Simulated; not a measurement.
# Magnetic state of MnAu from several starts, part 2 of 2

A self-consistent run ends on one state, which hangs on the start. Several orders of MnAu are therefore started and their energies compared.

Plane-wave spin-polarised DFT; first run at r²SCAN; each input names its own settings.

So far, largest site moment (μB): step 2 (start 1: ferro +) 4.22; step 3 (run 2 (antiferro q=(0,1/2,1/2) +−)) 4.27; step 4 (run 3 (antiferro q=(1/2,1/2,1/2) +−)) 4.26.

In doubt: warnings of the run leave room for a lower electronic state (step 5), so energies may not be the lowest and differences between runs may mislead.

### 5. Order 4, typed as antiferro q=(1/2,1/2,0) +−

Level of this step: r²SCAN; plane-wave spin-polarised DFT, collinear, default PAW files, self-consistent single point.

This order needs a doubled cell of 4 atoms.

This run holds the same structure in another cell (c 4.596 → 3.310 Å, α 60.6 → 90.0°, β 46.1 → 90.0°).

Contents of input.yaml:

```yaml
crystal:
  lattice:
    - [6.37745, 0.0, 0.0]
    - [3.188725, 3.188725, 0.0]
    - [0.0, 0.0, 3.309863]
  atoms:
    - { symbol: Mn, position: [0.0, 0.5, 0.5], spin: 3.5 }
    - { symbol: Mn, position: [0.5, 0.5, 0.5], spin: -3.5 }
    - { symbol: Au, position: [0.0, 0.0, 0.0] }
    - { symbol: Au, position: [0.5, 0.0, 0.0] }
magnetization:
  spin_polarized: true
kpoints:
  mp_grid: { grid: [5, 10, 10] }
hamiltonian:
  xc: r2scan
scf:
  occupations: { method: fermi_dirac, width: 0.1 }
checkpoint:
  write: ground.run
  compress: false
  write_wavefunctions: false
  write_every: 100000
```

Launch:

```console
$ dft run input.yaml --threads 2 --pin off --max-ram 5120MiB --backend cpu --events-out ev --progress --plain --runs-dir out
```

Numbers of over 12 decimals in the logs are rounded to 6 here.

Output:

```text
[...]
Crystal: 4 atoms, lattice volume = 67.309 Å³
Basis set: ecut = 500 eV, 1713 PW (Γ), exchange–correlation on 192×144×100 points (64 copies of the dense FFT grid, shifted against one another)
Bands: 45, of which v1, the nominal top of the filled ones, is band 34 counted from 1 (33 counted from 0)
Symmetry: 16 space group operations
[...]
k-points: 72 of 500
[...]
Absolute magnetization: 9.0248 μB (∫|ρ↑−ρ↓|, with the PAW one-centre terms)
[...]
Per-site moments (μB) at R_I (Å): [(4.288360, 1.153731), (-4.288360, 1.153731), (-3.798079353176251e-16, 1.153731), (3.798079353176251e-16, 1.153731)]
Free energy (F): -34135.986963 eV
[...]
Internal energy: -34135.919886 eV  (E = F + TS)
E sigma→0 (E₀):  -34135.953424 eV
Entropy (-TS):   -0.067077 eV (-16.769 meV/atom)
Fermi energy:    17.251707 eV
[...]
[key lines of the parts left out:]
SCF converged after 18 iterations
Magnetization: 0.0000 μB (34.0000 up, 34.0000 down)
```

Wall time 61 s (2 threads of Arm Neoverse N1, shared host); peak memory 0.89 GiB.

The run ends antiferromagnetic, with moments up to 4.29 μB, 48.5 meV an atom above the first run in free energy.

### 6. Start 5: antiferro q=(0,1/2,0) +−

This order needs a doubled cell of 4 atoms.

This run holds the same structure in another cell (a 6.377 → 3.189 Å, b 4.510 → 6.377 Å, γ 45.0 → 90.0°).

input.yaml, the sections that differ from step 5:

```yaml
crystal:
  lattice:
    - [3.188725, 0.0, 0.0]
    - [0.0, 6.37745, 0.0]
    - [0.0, 0.0, 3.309863]
  atoms:
    - { symbol: Mn, position: [0.5, 0.25, 0.5], spin: 3.5 }
    - { symbol: Mn, position: [0.5, 0.75, 0.5], spin: -3.5 }
    - { symbol: Au, position: [0.0, 0.0, 0.0] }
    - { symbol: Au, position: [0.0, 0.5, 0.0] }
kpoints:
  mp_grid: { grid: [10, 5, 10] }
# magnetization, hamiltonian, scf, checkpoint: as in step 5
```

Output:

```text
[...]
Crystal: 4 atoms, lattice volume = 67.309 Å³
Basis set: ecut = 500 eV, 1713 PW (Γ), exchange–correlation on 96×192×100 points (64 copies of the dense FFT grid, shifted against one another)
Bands: 45, of which v1, the nominal top of the filled ones, is band 34 counted from 1 (33 counted from 0)
Symmetry: 8 space group operations
[...]
k-points: 108 of 500
[...]
Absolute magnetization: 9.1689 μB (∫|ρ↑−ρ↓|, with the PAW one-centre terms)
[...]
Per-site moments (μB) at R_I (Å): [(4.238587, 1.153731), (-4.238587, 1.153731), (1.7258153140753612e-16, 1.153731), (-1.9168156429957425e-16, 1.153731)]
Free energy (F): -34136.395148 eV
[...]
Internal energy: -34136.351846 eV  (E = F + TS)
E sigma→0 (E₀):  -34136.373497 eV
Entropy (-TS):   -0.043302 eV (-10.826 meV/atom)
Fermi energy:    17.121227 eV
[...]
[key lines of the parts left out:]
SCF converged after 17 iterations
Magnetization: 0.0000 μB (34.0000 up, 34.0000 down)
```

Elapsed: 74 s, on 2 threads; peak memory 0.95 GiB; 2.4 min of CPU time.

The run ends antiferromagnetic, with moments up to 4.24 μB, 53.5 meV an atom below the first run in free energy.

### 7. Ranking

Lowest of the starts tried; no proof of the ground state. Ranking, by row:

```
                 typed order        final state  order kept  energy over the lowest (meV an atom)  energy (meV a magnetic atom)  largest moment (μB)  net moment (μB a cell)  atoms
    antiferro q=(0,1/2,0) +-  antiferromagnetic         yes                                     0                             0                4.239                       0      4
antiferro q=(1/2,1/2,1/2) +-  antiferromagnetic         yes                                 18.31                         36.62                4.257                       0      4
                     ferro +      ferromagnetic         yes                                 53.52                           107                4.221                   4.344      2
  antiferro q=(1/2,1/2,0) +-  antiferromagnetic         yes                                   102                         204.1                4.288                       0      4
  antiferro q=(0,1/2,1/2) +-  antiferromagnetic         yes                                 106.4                         212.8                 4.27                       0      4
```

### 8. Do the couplings give these energies?

Couplings from a run on the lowest state (constrained moments), the nearest shells, then any above a tenth of the largest J:

```
 pair  distance (Å)  mean J (meV)  range within the shell (meV)
Mn–Mn          3.19          1.43                           1.3
Mn–Mn          3.31          5.59                             0
Mn–Mn          4.51          1.12                             0
Mn–Mn          4.60          1.15                          0.56
Mn–Mn          5.59         -8.70                             0
Mn–Mn          6.38         0.406                         0.068
Mn–Mn          6.62         0.118                             0
Mn–Mn          7.13       -0.0900                          0.21
```

With E = −Σ J e·e over ordered pairs, summed pair by pair out to 11.63 Å, the orders cost (meV a magnetic atom):

```
                 typed order  self-consistent  from the couplings
    antiferro q=(0,1/2,0) +-              0.0                 0.0
antiferro q=(1/2,1/2,1/2) +-             36.6                13.6
                     ferro +            107.0               116.7
  antiferro q=(1/2,1/2,0) +-            204.1               148.6
  antiferro q=(0,1/2,1/2) +-            212.8               164.4
```

### 9. Summary of results

| Item | Value |
| --- | --- |
| lowest state found | antiferromagnetic (typed antiferro q=(0,1/2,0) +−) |
| largest site moment in that state | 4.24 μB |
| net moment a cell in that state | 0 μB |
| next state | antiferromagnetic, 36.6 meV a magnetic atom higher |

What this shows: Of the runs that finished, the antiferromagnetic state from the start «antiferro q=(0,1/2,0) +−» lies lowest, with moments up to 4.24 μB, 37 meV a magnetic atom below the next, another antiferromagnetic state. The moments on Mn change by no more than 2 % between the orders, so they keep their size. A coupling run on the lowest state with moments reads a negative rotation (-74 meV a cell at q = (-0.50, 0.00, 0.00) of its cell, a point of a coarse mesh), so another order, collinear or not, may lie lower; for orders in the ranking the self-consistent energies outweigh this reading. The couplings rank the orders as the self-consistent runs do; the largest miss is 55.5 meV, on an order at 204 meV.

What this leaves open: Only free energies at a smearing of 0.1 eV are compared; with states at the Fermi level the differences shift at zero width. Only 5 distinct collinear end states were compared; further patterns, canted and longer-period orders are not in the ranking. The cell is a computed entry of a database, at its computed volume; whether it is the phase that this substance takes at low temperature was not checked, so the results belong to this structure alone.

[Logs and program files are shortened in this print: banners, set-up blocks, solver, clock and traceback lines can be left out without a mark of their own.]

[Logs are printed without paths, hosts, clocks, repeated set-up lines and the standing remarks that a program may print on its own settings, such as how far it seeks lower states.]

[Hosts, paths, dates, database ids (printed as entryN), source tags and the programs' standing remarks are cut or masked in the printed files.]

[Where a cell is said to come from a database of computed structures, the database is the Materials Project.]
